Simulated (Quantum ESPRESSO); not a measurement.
# Al (Fm-3m): phonons against volume, part 3 of 7

Which modes of Al drive its thermal expansion?

Measurements to reproduce:
- volume expansion coefficient 69 1e-6/K and heat capacity C_P per formula unit 24.2 J/mol/K near room temperature (given in “High-Throughput Prediction of Finite-Temperature Properties using the Quasi-Harmonic Approximation”, 2016, arXiv:1603.06924)

Quantum ESPRESSO 7.5; DFT PBEsol, scalar-relativistic, plane waves, GBRV ultrasoft pseudopotentials.

So far. Step 2 (A first coarse run): The start is under -2.0 GPa at this level and looks like a metal on this mesh. Step 3 (Relaxation): After the last step pw.x solved the final cell once more on a basis chosen for it, which moves the energy without moving the atoms.

### Step 4. Ground state at this cell

A tight ground state at this cell gives the energy of this member; its pressure is the stress at this cutoff, which can carry an offset from the finite basis.

scf.in reads:

```
&CONTROL
  calculation = 'scf'
  prefix      = 'x'
  outdir      = './tmp'
  pseudo_dir  = './pseudo'
  tprnfor     = .true.
  tstress     = .true.
/
&SYSTEM
  ibrav       = 0
  nat         = 1
  ntyp        = 1
  ecutwfc     = 40.0
  ecutrho     = 240.0
  occupations = 'smearing'
  smearing    = 'mv'
  degauss     = 0.02
/
&ELECTRONS
  conv_thr         = 1.0d-12
  mixing_beta      = 0.7
  electron_maxstep = 100
/
ATOMIC_SPECIES
 Al     26.9815  Al.upf
CELL_PARAMETERS angstrom
     0.000000000    2.006679707    2.006679707
     2.006679707    0.000000000    2.006679707
     2.006679707    2.006679707    0.000000000
ATOMIC_POSITIONS crystal
 Al     0.000000000   0.000000000   0.000000000
K_POINTS automatic
 16 16 16 0 0 0
```

Started as:

```sh
> OMP_NUM_THREADS=1 mpirun -n 8 pw.x -nk 8 -in scf.in > scf.out
```

Output:

```text
[banner, memory and clock lines left out]
Program PWSCF v.7.5

     Message from routine setup:
     using ibrav=0 with symmetry is DISCOURAGED, use correct ibrav instead

     G-vector sticks info

     bravais-lattice index     =            0
     lattice parameter (alat)  =       5.3628  a.u.
     unit-cell volume          =     109.0588 (a.u.)^3
     number of atoms/cell      =            1
     number of atomic types    =            1
     number of electrons       =         3.00
     number of Kohn-Sham states=            6
     kinetic-energy cutoff     =      40.0000  Ry
     charge density cutoff     =     240.0000  Ry
     scf convergence threshold =      1.0E-12
     mixing beta               =       0.7000
     number of iterations used =            8  plain     mixing
     Exchange-correlation= SLA  PW   PSX  PSC
                           (   1   4  10   8   0   0   0)

     celldm(1)=   5.362804  celldm(2)=   0.000000  celldm(3)=   0.000000
     celldm(4)=   0.000000  celldm(5)=   0.000000  celldm(6)=   0.000000

     crystal axes: (cart. coord. in units of alat)
               a(1) = (   0.000000   0.707107   0.707107 )
               a(2) = (   0.707107   0.000000   0.707107 )
               a(3) = (   0.707107   0.707107   0.000000 )

     reciprocal axes: (cart. coord. in units 2 pi/alat)
               b(1) = ( -0.707107  0.707107  0.707107 )
               b(2) = (  0.707107 -0.707107  0.707107 )
               b(3) = (  0.707107  0.707107 -0.707107 )

     PseudoPot. # 1 for Al read from file:
     ./pseudo/Al.upf
     Pseudo is Ultrasoft + core correction, Zval =  3.0
     Using radial grid of  893 points,  3 beta functions with:
                l(1) =   0
                l(2) =   1
                l(3) =   2
     Q(r) pseudized with  8 coefficients,  rinner =    0.900   0.900   0.900
                                                       0.900   0.900

     atomic species   valence    mass     pseudopotential
     Al                3.00    26.98150     Al( 1.00)

     48 Sym. Ops., with inversion, found

   Cartesian axes

     site n.     atom                  positions (alat units)
         1        Al     tau(   1) = (   0.0000000   0.0000000   0.0000000  )

     number of k points=   145  Marzari-Vanderbilt smearing, width (Ry)=  0.0200

     Number of k-points >= 100: set verbosity='high' to print them.

     Dense  grid:     6855 G-vectors     FFT dimensions: (  27,  27,  27)

     Smooth grid:     3719 G-vectors     FFT dimensions: (  24,  24,  24)

     Initial potential from superposition of free atoms

     starting charge       2.9976, renormalised to       3.0000
     Starting wfcs are    4 randomized atomic wfcs +    2 random wfcs

     per-process dynamical memory:     8.7 Mb

     Self-consistent Calculation

     iteration #  1     ecut=    40.00 Ry     beta= 0.70
     Davidson diagonalization with overlap
     ethr =  1.00E-02,  avg # of iterations =  5.6

     Threshold (ethr) on eigenvalues was too large:
     Diagonalizing with lowered threshold

     Davidson diagonalization with overlap
     ethr =  1.99E-04,  avg # of iterations =  2.0

     total energy              =      -6.66466607 Ry
     estimated scf accuracy    <       0.00597481 Ry

     iteration #  2     ecut=    40.00 Ry     beta= 0.70
     Davidson diagonalization with overlap
     ethr =  1.99E-04,  avg # of iterations =  1.0

     total energy              =      -6.66469400 Ry
     estimated scf accuracy    <       0.00033853 Ry

     iteration #  3     ecut=    40.00 Ry     beta= 0.70
     Davidson diagonalization with overlap
     ethr =  1.13E-05,  avg # of iterations =  2.3

     total energy              =      -6.66470799 Ry
     estimated scf accuracy    <       0.00000095 Ry

     iteration #  4     ecut=    40.00 Ry     beta= 0.70
     Davidson diagonalization with overlap
     ethr =  3.16E-08,  avg # of iterations =  2.4

     total energy              =      -6.66470844 Ry
     estimated scf accuracy    <          6.0E-09 Ry

     iteration #  5     ecut=    40.00 Ry     beta= 0.70
     Davidson diagonalization with overlap
     ethr =  2.00E-10,  avg # of iterations =  2.0

     total energy              =      -6.66470844 Ry
     estimated scf accuracy    <          4.2E-10 Ry

     iteration #  6     ecut=    40.00 Ry     beta= 0.70
     Davidson diagonalization with overlap
     ethr =  1.39E-11,  avg # of iterations =  1.1

     total energy              =      -6.66470844 Ry
     estimated scf accuracy    <          4.4E-12 Ry

     iteration #  7     ecut=    40.00 Ry     beta= 0.70
     Davidson diagonalization with overlap
     ethr =  1.46E-13,  avg # of iterations =  1.9

     End of self-consistent calculation

     Number of k-points >= 100: set verbosity='high' to print the bands.

     the Fermi energy is     8.0977 ev

!    total energy              =      -6.66470844 Ry
     estimated scf accuracy    <          2.7E-14 Ry
     smearing contrib. (-TS)   =      -0.00000085 Ry
     internal energy E=F+TS    =      -6.66470759 Ry

     The total energy is F=E-TS. E is the sum of the following terms:
     one-electron contribution =       3.03122297 Ry
     hartree contribution      =       0.00840156 Ry
     xc contribution           =      -4.26354338 Ry
     ewald contribution        =      -5.44078874 Ry

     convergence has been achieved in   7 iterations

     Forces acting on atoms (cartesian axes, Ry/au):

     atom    1 type  1   force =     0.00000000    0.00000000    0.00000000

     Total force =     0.000000     Total SCF correction =     0.000000

     Computing stress (Cartesian axis) and pressure

          total   stress  (Ry/bohr**3)                   (kbar)     P=        0.01
   0.00000008  -0.00000000  -0.00000000            0.01       -0.00       -0.00
  -0.00000000   0.00000008  -0.00000000           -0.00        0.01       -0.00
  -0.00000000  -0.00000000   0.00000008           -0.00       -0.00        0.01

     XML data file, charge density, pseudopotentials, collected wavefunctions
```

Elapsed: 2.4 s, on 8 MPI ranks of Arm Neoverse N1, shared host; 19 s of CPU time.

On a basis chosen for the relaxed cell the pressure is 0.001 GPa, small enough for phonons.

(Part 3 of 7 ends here.)

[Logs are printed without paths, hosts, clocks, repeated set-up lines and the standing remarks that a program may print on its own settings, such as how far it seeks lower states.]

[Hosts, paths, dates, database ids (printed as entryN), source tags and the programs' standing remarks are cut or masked in the printed files.]

[A step with changed settings may run another functional than the one named; its input shows which.]

[Of the runs on displaced cells, only some may be shown.]
